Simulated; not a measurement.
# LiVSi2O6: the spin model worked by hand

Given the computed couplings of LiVSi2O6, work out by hand what they imply, and check the program's own numbers.

Main program and level: unnamed code; PBEsol with U = 3.2 eV on V d; plane-wave spin-polarised DFT, collinear, default PAW files, exchange couplings from one run's states.

The experiments to compare with:

“Quenching of the Haldane gap in LiVSi2O6 and related compounds” (2006, arxiv:cond-mat/0606150) reports for LiVSi2O6, monoclinic pyroxene, by 7Li NMR spectra and spin-lattice relaxation (solid-state synthesised powder with 5 mass percent SiO2): ordering temperature (Neel temperature) 24 K [from NMR in an applied field of several tesla; susceptibility shows no clear anomaly at …].

In doubt: warnings of the run leave room for a lower electronic state (in some of the runs), so energies may not be the lowest and differences between runs may mislead; couplings from runs with rigid moments are approximate, which bears on exchange couplings and what follows from them.

**1. The structure**

It takes space group C2/c (No. 15, monoclinic). The conventional cell has a = 9.630 Å, b = 8.585 Å, c = 5.308 Å, α = 90.00°, β = 109.72°, γ = 90.00°. Nearest to Li lie 6 O at 2.06 to 2.44 Å. Nearest to V lie 6 O at 1.92 to 2.07 Å. Nearest to Si lie 4 O at 1.59 to 1.63 Å. Nearest to O lie 1 Si at 1.63 Å and 1 Li at 2.06 Å and 2 V at 2.06 to 2.07 Å. O has 1 Si at 1.59 Å and 1 V at 1.92 Å and 1 Li at 2.18 Å nearest. Nearest to O lie 2 Si at 1.63 Å and 1 Li at 2.44 Å. Farther neighbours and most contacts between anions are not listed.

**2. Given**

input.yaml

```yaml
crystal:
  lattice:
    - [4.81495, -4.2925, 0.0]
    - [4.81495, 4.2925, 0.0]
    - [-1.7905958711, 0.0, 4.9965433768]
  atoms:
    - { symbol: Li, position: [0.7346, 0.2654, 0.25] }
    - { symbol: Li, position: [0.2654, 0.7346, 0.75] }
    - { symbol: V, position: [0.09406, 0.90594, 0.25], spin: 1.5 }
    - { symbol: V, position: [0.90594, 0.09406, 0.75], spin: -1.5 }
    - { symbol: Si, position: [0.6125, 0.79384, 0.23103] }
    - { symbol: Si, position: [0.20616, 0.3875, 0.26897] }
    - { symbol: Si, position: [0.3875, 0.20616, 0.76897] }
    - { symbol: Si, position: [0.79384, 0.6125, 0.73103] }
    - { symbol: O, position: [0.03025, 0.20297, 0.15523] }
    - { symbol: O, position: [0.79703, 0.96975, 0.34477] }
    - { symbol: O, position: [0.96975, 0.79703, 0.84477] }
    - { symbol: O, position: [0.20297, 0.03025, 0.65523] }
    - { symbol: O, position: [0.37116, 0.89068, 0.17301] }
    - { symbol: O, position: [0.10932, 0.62884, 0.32699] }
    - { symbol: O, position: [0.62884, 0.10932, 0.82699] }
    - { symbol: O, position: [0.89068, 0.37116, 0.67301] }
    - { symbol: O, position: [0.64142, 0.64714, 0.94193] }
    - { symbol: O, position: [0.35286, 0.35858, 0.55807] }
    - { symbol: O, position: [0.35858, 0.35286, 0.05807] }
    - { symbol: O, position: [0.64714, 0.64142, 0.44193] }
magnetization:
  spin_polarized: true
kpoints:
  mp_grid: { grid: [4, 4, 6] }
  band_path:
    path:
      - [0.0, 0.0, 0.0]
      - [0.5, 0.0, 0.0]
      - [0.5, 0.5, 0.0]
      - [0.0, 0.0, 0.0]
      - [0.0, 0.0, 0.5]
      - [0.5, 0.5, 0.5]
      - [0.0, 0.5, 0.0]
    npoints: 11
hamiltonian:
  xc: pbesol
  hubbard:
    sites: [{ species: V, l: d, u_eff: 3.2, starting_ns: occupation_matrices }]
scf:
  occupations: { method: fermi_dirac, width: 0.1 }
  lower_state_search: "off"
output:
  write_bands: true
  eigenstates:
    nscf_kmesh: { grid: [4, 4, 6] }
    top_band: c120
    exchange_couplings: { magnetic: [{ species: V }] }
checkpoint:
  read: ground.run
```

On the command line:

```bash
$ dft run input.yaml --threads 32 --pin off --max-ram 92160MiB --backend cuda --events-out ev --progress --plain --runs-dir out --max-vram 78GiB
```

Numbers of over 12 decimals in the logs are rounded to 6 here.

Output:

```text
Warning: checkpoint.read: this deck types DFT+U occupations (hamiltonian.hubbard.sites[].starting_ns) that are not shown to be those of the saved run. The run lays them and its moments on the saved charge alone, without the saved matrices and orbitals. Where it can, it adopts starting moments for atoms that the deck gives none. It can end on another state than the saved one. A deck that types no starting_ns takes the saved state as far as its other differences allow
[...]
site 3 (l=d) ↑: largest change of an orbital's occupation 0.0000; electrons 0.6376 specified, 0.6376 found; spectral distance 0.0000
--- Band table (eV; the first three rows and the last of 68) ---
  k-point 0 ↑: bands = [... 56 lower, 5.2376, 5.4874, 6.6666, 6.8915, 9.3164, 10.4934]
  k-point 1 ↑: bands = [... 56 lower, 5.2566, 5.3701, 6.6886, 6.8405, 9.3189, 10.4920]
  k-point 2 ↑: bands = [... 56 lower, 5.2631, 5.3133, 6.6901, 6.7727, 9.3236, 10.4873]
  k-point 33 ↓: bands = [... 56 lower, 5.0554, 5.0745, 6.7804, 6.8064, 9.2544, 10.3958]
Occupation matrices written to <dir>
[key lines of the parts left out:]
SCF converged after 12 iterations
Fermi energy:    8.077115 eV
```

The job ended after 22 s (1 × NVIDIA GB200 with 32 threads of Arm Neoverse V2, shared host; peak memory 3.8 GiB; 3.2 min of CPU time).

This run about the antiferromagnetic state, at constrained moments, gave the couplings below. The convention is E = −Σ J_ij e_i·e_j over ordered pairs of unit vectors, so every pair counts twice and J > 0 favours parallel moments. The V atoms that carry the moments see the same couplings, so one of them stands for all; s is +1 for neighbours whose moment is parallel in this state and −1 for opposed ones.

```csv
distance (Å),neighbours z,s,J (meV)
3.11,2,-1,-3.63
5.31,2,+1,-0.0354
5.36,2,-1,-0.0142
6.45,4,+1,0.0979
```

Shells beyond 6.45 Å are left out: from this cut on the running sum stays, over the next shells, within 2.5 % of the sum out to 11.5 Å, so closeness to the program's value is partly built in; the exercise shows the formula.

**3. Mean-field temperature**

In mean field each spin sees h = 2 J₀ m along its own direction, with J₀ = Σ z s J (the 2 comes from counting each pair twice). For classical unit spins m = coth x − 1/x with x = h/k_BT, which is x/3 for small x, so order sets in at k_BT = 2 J₀/3.

| distance (Å) | z × s × J | term (meV) | running J₀ (meV) | 2 J₀/3k_B (K) |
| --- | --- | --- | --- | --- |
| 3.11 | 2 × (-1) × (-3.63) | 7.26 | 7.26 | 56.2 |
| 5.31 | 2 × (+1) × (-0.0354) | -0.0708 | 7.19 | 55.6 |
| 5.36 | 2 × (-1) × (-0.0142) | 0.0284 | 7.22 | 55.8 |
| 6.45 | 4 × (+1) × (0.0979) | 0.392 | 7.61 | 58.9 |

With k_B = 0.08617 meV/K: T = 2 × 7.609 / (3 × 0.08617) = 58.9 K. The program, summing all shells, gives 58.7 K.

**4. A check against total energies**

The energy of a collinear order is −Σ z s J a spin, with the signs s of that order. Summed by program over every pair out to 11.5 Å, against the free energies of self-consistent runs at a smearing of 0.1 eV (meV a magnetic atom, above «antiferro +−»; q in fractions of the reciprocal vectors of the smallest cell):

| typed order | from the couplings | self-consistent | largest moment (μB) |
| --- | --- | --- | --- |
| antiferro q=(1/2,1/2,0) +−−+ | 0.794 | 0.793 | 1.48 |
| antiferro q=(0,0,1/2) +−+− | 7.13 | 6.77 | 1.49 |
| antiferro q=(0,1/2,1/2) +−+− | 7.46 | 7.08 | 1.49 |
| ferro ++ | 14.5 | 13.9 | 1.49 |

**5. Outcome**

```
J₀ from the table                     : 7.61 meV
mean-field temperature by hand        : 58.9 K
mean-field temperature of the program : 58.7 K
```

What this shows: The table gives J₀ = 7.61 meV and a mean-field temperature of 58.9 K, 0.26 % from the program's value. Summed by distance, the neighbours at 3.11 Å support the order most, with 7.26 meV. The couplings miss the energies of the other orders by up to 5 %; leaving out the last 1 Å of pairs moves the sums by under 0.01 meV. Fluctuations lower the estimate: 14.4 K by Tyablikov, against 58.7 K in mean field. Possible causes of the miss against experiment: the U used is a customary value (see the range over U); classical spins order lower than quantum ones.

What this leaves open: The temperatures are classical; the common factor (S+1)/S = 2 would raise each of them, so which level comes nearest to experiment can rest on a cancellation. In sibling runs with other settings (the kind of rotation, the Hubbard U and the functional; 1 of 5 at rigid moments) the mean-field temperature, where this order stays the lowest by its couplings, runs from 44.1 to 81.2 K; it is not, or not firmly, in 1 (U = 0). This exercise is set only for crystals whose listed pairs give the program's mean-field value within 4 %, so that agreement is no test of the method. Temperatures are for classical spins of fixed length. The cell is a database entry; whether it is the phase that this substance takes at low temperature was not checked, so the results belong to this structure alone. The program's own search for lower states was off in the run that this rests on.

Comparison with the measured values:

```
                quantity  measured  mean field, by hand       Tyablikov
ordering temperature (K)        24      58.9 (+145.3 %)  14.4 (-40.2 %)
```

Measured values from arxiv:cond-mat/0606150 (2006).

How well it matches: For the ordering temperature, of the levels listed nearest comes Tyablikov (-40.2 %) and farthest mean field, by hand (+145.3 %).

[Logs and program files are shortened in this print: banners, set-up blocks, solver, clock and traceback lines can be left out without a mark of their own.]

[Logs are printed without paths, hosts, clocks, repeated set-up lines and the standing remarks that a program may print on its own settings, such as how far it seeks lower states.]

[Hosts, paths, dates, database ids (printed as entryN), source tags and the programs' standing remarks are cut or masked in the printed files.]

[Where a cell is said to come from a database of computed structures, the database is the Materials Project.]
